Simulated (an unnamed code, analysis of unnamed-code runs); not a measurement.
# AlClO (Pmmn):V_Cl, thermodynamic levels from a 48-atom cell

Charge states of V_Cl in AlClO (Pmmn), set against the band edges. Model: a cell of 48 host atoms with 1 Cl taken out.

Method: place-levels on LDA runs: charge-transition levels and formation energies with image-charge correction and potential alignment at the atomic sites, in the unnamed code.

## 1. Starting point

The cell holds 47 atoms: 16 Al, 15 Cl and 16 O. Its edges and angles: a = 9.511 Å, b = 9.511 Å, c = 7.648 Å, α = 90.0°, β = 90.0°, γ = 81.7°. It derives from AlClO (space group Pmmn). Nearest the centre at fractional (0.500, 0.500, 0.675): Al14 at 2.28 Å, Al25 at 2.28 Å, O46 at 2.87 Å, Cl18 at 3.11 Å, Cl30 at 3.11 Å, O22 at 3.17 Å, O45 at 3.17 Å, O33 at 3.17 Å.

Structure file:

```xyz
47
Lattice="6.2236 7.1927 0.0000 -6.2236 7.1927 0.0000 0.0000 0.0000 7.6475" Properties=species:S:1:pos:R:3 pbc="T T T"
Al   -1.5559    3.5963    6.8302
Al    1.5559    3.5963    6.8302
Al    0.0000    1.7982    0.8173
Al    0.0000    5.3945    0.8173
Cl    0.0000    0.0000    5.1658
Cl    0.0000    3.5963    5.1658
Cl   -1.5559    1.7982    2.4817
Cl    1.5559    1.7982    2.4817
O    -1.5559    1.7982    7.2636
O     1.5559    1.7982    7.2636
O     0.0000    0.0000    0.3839
O     0.0000    3.5963    0.3839
Al   -4.6677    7.1927    6.8302
Al   -1.5559    7.1927    6.8302
Al   -3.1118    5.3945    0.8173
Al   -3.1118    8.9908    0.8173
Cl   -3.1118    3.5963    5.1658
Cl   -3.1118    7.1927    5.1658
Cl   -4.6677    5.3945    2.4817
Cl   -1.5559    5.3945    2.4817
O    -4.6677    5.3945    7.2636
O    -1.5559    5.3945    7.2636
O    -3.1118    3.5963    0.3839
O    -3.1118    7.1927    0.3839
Al    1.5559    7.1927    6.8302
Al    4.6677    7.1927    6.8302
Al    3.1118    5.3945    0.8173
Al    3.1118    8.9908    0.8173
Cl    3.1118    3.5963    5.1658
Cl    3.1118    7.1927    5.1658
Cl    1.5559    5.3945    2.4817
Cl    4.6677    5.3945    2.4817
O     1.5559    5.3945    7.2636
O     4.6677    5.3945    7.2636
O     3.1118    3.5963    0.3839
O     3.1118    7.1927    0.3839
Al   -1.5559   10.7890    6.8302
Al    1.5559   10.7890    6.8302
Al    0.0000    8.9908    0.8173
Al    0.0000   12.5872    0.8173
Cl    0.0000   10.7890    5.1658
Cl   -1.5559    8.9908    2.4817
Cl    1.5559    8.9908    2.4817
O    -1.5559    8.9908    7.2636
O     1.5559    8.9908    7.2636
O     0.0000    7.1927    0.3839
O     0.0000   10.7890    0.3839
```

Known beforehand: the electronic dielectric constant, (3.43, 2.94, 3.12), and the static one, (9.45, 5.08, 4.65), computed on the host (DFPT, PBEsol, on the LDA cell), and a cell off the functional's own equilibrium shifts the ionic part.

The cell's shortest repeat is 7.6 Å.

## 2. What was run first

Levels follow from differences of total energies between charge states, each relaxed by itself.

Random displacements of about 0.08 Å break the site symmetry at the start, so that the relaxation can reach a distorted minimum if there is one. Forces are taken at the zone centre alone. The cell holds 1 electron fewer than the neutral one, with a uniform background that keeps it neutral on the whole.

The sampling was tested on the host first: at the k-points planned (1x1x1 Gamma-centred) its energy lies 0.004 eV an atom from the dense-mesh value, under the bound of 0.02 eV set for this test; that bounds the host's error, not the defect's.

One state's input; the others differ in charge, spin, start and seed, and in occupations where the table says so.

qp1.relax_smeared/input.yaml

```yaml
crystal:
  lattice:
    - [3.11178841, 3.59633471, 0.0]
    - [-3.11178841, 3.59633471, 0.0]
    - [0.0, 0.0, 7.64751204]
  atoms:
    - { symbol: Al, position: [0.25, 0.75, 0.89312455] }
    - { symbol: Al, position: [0.75, 0.25, 0.89312455] }
    - { symbol: Al, position: [0.25, 0.25, 0.10687545] }
    - { symbol: Al, position: [0.75, 0.75, 0.10687545] }
    - { symbol: Cl, position: [0.0, 0.0, 0.67548532] }
    - { symbol: Cl, position: [0.5, 0.5, 0.67548532] }
    - { symbol: Cl, position: [0.0, 0.5, 0.32451468] }
    - { symbol: Cl, position: [0.5, 0.0, 0.32451468] }
    - { symbol: O, position: [0.0, 0.5, 0.9498004] }
    - { symbol: O, position: [0.5, 0.0, 0.9498004] }
    - { symbol: O, position: [0.0, 0.0, 0.0501996] }
    - { symbol: O, position: [0.5, 0.5, 0.0501996] }
  supercell: [2, 2, 1]
  defects: [{ vacancy: 40 }]
total_charge: 1
basis:
  ecutwfc: 420
  xc_grid: 2
hamiltonian:
  xc: lda
kpoints:
  mp_grid: { grid: [1, 1, 1] }
scf:
  occupations: { method: fermi_dirac, width: 0.01 }
  max_iter: 100
output:
  forces: true
  charged_corrections: { epsilon: [3.43, 2.94, 3.12], static_epsilon: [9.45, 5.08, 4.65] }
relax:
  f_tol: 0.01
  max_steps: 80
  random_displacement: { amplitude: 0.08, seed: 7 }
checkpoint:
  write: "../qp1.relax_smeared.run"
  compress: false
  write_wavefunctions: true
  write_every: 100000
```

On the command line:

```console
$ dft run input.yaml --threads 4 --pin off --max-ram 7536MiB --backend cpu --events-out ev --progress --plain --runs-dir out
```

The run of this state that the levels use, under LDA:

qp1.point/input.yaml

```yaml
crystal:
  checkpoint: "../qp1.relax_smeared.run"
  host: checkpoint
total_charge: 1
basis:
  ecutwfc: 420
  xc_grid: 2
hamiltonian:
  xc: lda
kpoints:
  mp_grid: { grid: [1, 1, 1] }
scf:
  occupations: { method: fermi_dirac, width: 0.01 }
  max_iter: 100
output:
  forces: true
  eigenvalues: true
  charged_corrections:
    epsilon: [3.43, 2.94, 3.12]
    static_epsilon: [9.45, 5.08, 4.65]
    defect_position: [0.5, 0.5, 0.675485]
  eigenstates: { localisation: true }
  populations: true
  band_densities: [{ bands: [v1, v1] }, { bands: [c1, c1] }]
  write_density: true
  write_potential: true
  volumetric_format: npy
  elf: true
checkpoint:
  write: "../qp1.point.run"
  compress: false
  write_wavefunctions: false
  write_every: 100000
```

Relaxations under LDA at the zone centre alone; times on 4 threads of Intel Xeon Platinum 8488C (Sapphire Rapids), shared host:

| charge | moment (μB) | occupations | outcome | steps | largest displacement against the far atoms (Å) | time |
| --- | --- | --- | --- | --- | --- | --- |
| +1 | 0 | fermi-dirac | converged | 6 | 0.21 | 8.8 s |
| 0 | 1 | fermi-dirac | converged | 6 | 0.11 | 14 s |

Single points under LDA at the zone centre alone; times on 4 threads of Intel Xeon Platinum 8488C (Sapphire Rapids), shared host:

| charge | moment (μB) | occupations | outcome | time |
| --- | --- | --- | --- | --- |
| +1 | 0 | fermi-dirac | converged | 2.9 s |
| 0 | 1 | fermi-dirac | converged | 9 s |

Distances (Å) from the ideal centre to the nearest atoms after relaxation with LDA:

| charge | moment (μB) | 1. | 2. | 3. | 4. | 5. | 6. |
| --- | --- | --- | --- | --- | --- | --- | --- |
| 0 | 1 | Al 2.25 | Al 2.26 | O 2.94 | Cl 3.00 | Cl 3.01 | O 3.17 |
| +1 | 0 | Al 2.47 | Al 2.48 | O 2.66 | Cl 2.94 | Cl 2.95 | O 3.16 |

## 3. place-levels, LDA

A charged cell interacts with its images and the background, and its potential has another zero than the host's. place-levels removes the first by a point-charge model, screened by the static dielectric constant since the ions have relaxed around the charge, and the second by comparing potentials at atoms far from the defect.

The host is a run of the defect-free crystal in the same cutoffs, grids and k-points, so that basis and sampling errors cancel in part in the differences. Its band edges come from a run of the primitive cell that searches the zone for them. The host is run in a cell of 12 atoms on a matching mesh. Chemical potentials are energies per atom of Cl (Cl2 molecule), run with the same functional and cutoff.

levels.point.yaml

```yaml
host:
  run: host.point.run
  levels_from: { run: edges.point.run }
states: [qp1.point.run, q0_M1.point.run]
geometry_from:
  qp1.point.run: qp1.relax_smeared.run
  q0_M1.point.run: q0_M1.relax_smeared.run
  host.point.run: host.relax.run
chemical_potentials:
  Cl:
    energy: -1043.763907
    dataset: "<sha256 of the dataset>"
epsilon: [3.43, 2.94, 3.12]
static_epsilon: [9.45, 5.08, 4.65]
vertical:
  - { from: qp1.point.run, to: qp1.point_neutral.run }
```

On the command line:

```console
$ dft place-levels levels.point.yaml -- --threads 4 --pin off --max-ram 7536MiB
```

Numbers of over 12 decimals in the logs are rounded to 6 here.

The program printed:

```text
[... repeated set-up lines and file paths are left out, and long positions are rounded to six places ...]
(+1/0) 3.432 eV above the valence edge, 2.325 eV under the conduction edge
formation energy of charge +1: +0.931 eV with the Fermi level at the valence edge
formation energy of charge 0: +4.363 eV with the Fermi level at the valence edge
vertical +1 to 0: no energy, since no alignment is typed
  the change from vertical[0].from (qp1.point.run) to vertical[0].to (qp1.point_neutral.run): by its potential at epsilon [3.43, 2.94, 3.12] it stands at 0.500 0.499 0.767, with an rms radius of about 2.5 Å (1.6 1.6 1.0 Å across the planes of the cell's [...]
  edges by lda of host.levels_from (edges.point.run), its mesh sampled to repeats of 28.01 Å (the valence edge +0.046 eV and the conduction edge -0.002 eV from those of the host's own run), gap 5.757 eV; the host is sampled to repeats of 7.65 Å
  the defect's cells are sampled to repeats of 7.65 Å, like sampling
  charge +1: -32832.0362 eV with its correction of +0.124 eV, at epsilon [9.45, 5.08, 4.65], aligned at sites: -0.2614 eV, mean over 30 atomic sites at or beyond 3.82 Å from the host's site at [0.5000, 0.5000, 0.6751] by the defect at [0.5000, 0.5000, [...]
  charge 0: +0.000 eV for its dipole among its images, +0.000 omitted
  of states[0] (qp1.point.run): it parts from the run at its places by a charge that spreads by about 1.6 Å along one vector (1.6 Å or more is wide), by its potential at epsilon [3.43, 2.94, 3.12], taken for that of held ions (one typed too small widens it), [...]
  of states[1] (q0_M1.point.run): its only k-point is the zone centre, where a defect's energies can be off by tenths of an eV or more: see "From the zone centre to a mesh" in the quickstart; [...]
  of vertical[0].from (qp1.point.run): its only k-point is the zone centre, where a defect's energies can be off by tenths of an eV or more: see "From the zone centre to a mesh" in the quickstart; [...]
  of vertical[0].to (qp1.point_neutral.run): its only k-point is the zone centre, where a defect's energies can be off by tenths of an eV or more: see "From the zone centre to a mesh" in the quickstart; [...]
```

Elapsed: 0.16 s, on 4 threads of Intel Xeon Platinum 8488C (Sapphire Rapids), shared host.

Levels between the charges placed, in eV above the valence top:

|  | gap (eV) | (+1/0) |
| --- | --- | --- |
| LDA | 5.76 | 3.43 |

Corrections by state:

| charge | moment (μB) | image terms and alignment (eV) | band filling (eV) | ε used | over the lowest of its charge, as the program ranks them, band filling apart (eV) |
| --- | --- | --- | --- | --- | --- |
| +1 | 0.0 | 0.124 | - | principal values (4.65, 5.08, 9.45) | 0.000 |
| 0 | 1.0 | 0.000 | - | - | 0.000 |

The charged structures listed were also run neutral, and place-levels reads from each pair, by the potential or the spins, how wide the charge is by which they differ; that can be the carrier of either run.

| charge | rms radius (Å) | spread where it is widest against the cell (Å) | wide from (Å) | reading |
| --- | --- | --- | --- | --- |
| +1 | 2.5 | 1.63 | 1.63 | narrow |

The neutral runs of these pairs need not share the spin of the lowest neutral state, and very wide values only mean spread over the cell.

From the program's caveats on the states, each cut to its opening words:

- charge +1: it parts from the run at its places by a charge that spreads by about 1.6 Å along one vector (1.6 Å or more is wide), by its potential at epsilon [3.43, 2.94, [...]
- charge +1, 0 (1 μB): its only k-point is the zone centre, where a defect's energies can be off by tenths of an eV or more
- charge +1: the far atoms show a dipole or second moment of the defect's charge, for which the correction takes or leaves out 0.325 eV: further moments aren't read, and [...]
- charge +1: its displacements don't fall off away from the defect: farther atoms stand 0.033 Å off the host's places
- charge 0 (1 μB): its displacements don't fall off away from the defect: farther atoms stand 0.018 Å off the host's places

Chemical potentials of the elements' reference phases, run alike. Formation energies (elemental references), with the Fermi level at the valence top and at the conduction bottom (gap 5.76 eV):

| charge | at valence top (eV) | at conduction bottom (eV) | correction included (eV) |
| --- | --- | --- | --- |
| +1 | 0.93 | 6.69 | 0.12 |
| 0 | 4.36 | 4.36 | 0.00 |

(Fermi level (eV), lowest formation energy (eV)): (0.00, 0.93), (0.52, 1.45), (1.05, 1.98), (1.57, 2.50), (2.09, 3.02), (2.61, 3.55), (3.14, 4.07), (3.67, 4.36), (4.19, 4.36), (4.71, 4.36), (5.23, 4.36), (5.76, 4.36)

## 4. Summary of results

```yaml
gap_of_the_host: 5.76 eV (LDA)
level_plus_1_over_0: 3.43 eV above the valence top
lowest_of_the_charges_placed_just_above_the_valence_top_0p02_ev: +1
lowest_of_the_charges_placed_just_below_the_conduction_bottom_0p02_ev: 0
lowest_formation_energy_at_mid_gap_of_the_charges_run_elemental_references: 3.81 eV
```

**Reading.** Of the charges placed (0 and +1), the lowest changes at 3.43 eV (+1/0) above the valence top, in a gap of 5.76 eV. Charges above +1 and below 0 were not placed, so these runs say nothing of levels that involve them. States placed: +1 at 0 μB; 0 at 1 μB. Other spin states or structures, where not listed, weren't placed. Limits: sampling at the zone centre alone can move energies of charged and open-shell states by tenths of an eV or more in cells of this size; the images are only 7.6 Å apart; LDA makes the gap too small and tends to spread out bound carriers; where a gas molecule sets a chemical potential or the host's formation energy, its binding is uncorrected.

[Logs are printed without paths, hosts, clocks, repeated set-up lines and the standing remarks that a program may print on its own settings, such as how far it seeks lower states.]

[Hosts, paths, dates, database ids (printed as entryN), source tags and the programs' standing remarks are cut or masked in the printed files.]

[Where a table of states has a column of steps, it counts the stored structures, which are thinned; the runs took as many ionic steps or more.]

[A defect's name tells the site on which it was built; relaxed atoms can leave that site.]

[For some hosts the program warned that the k-mesh of the response run may be too coarse for force constants and the static dielectric constant; such warnings are not shown here.]
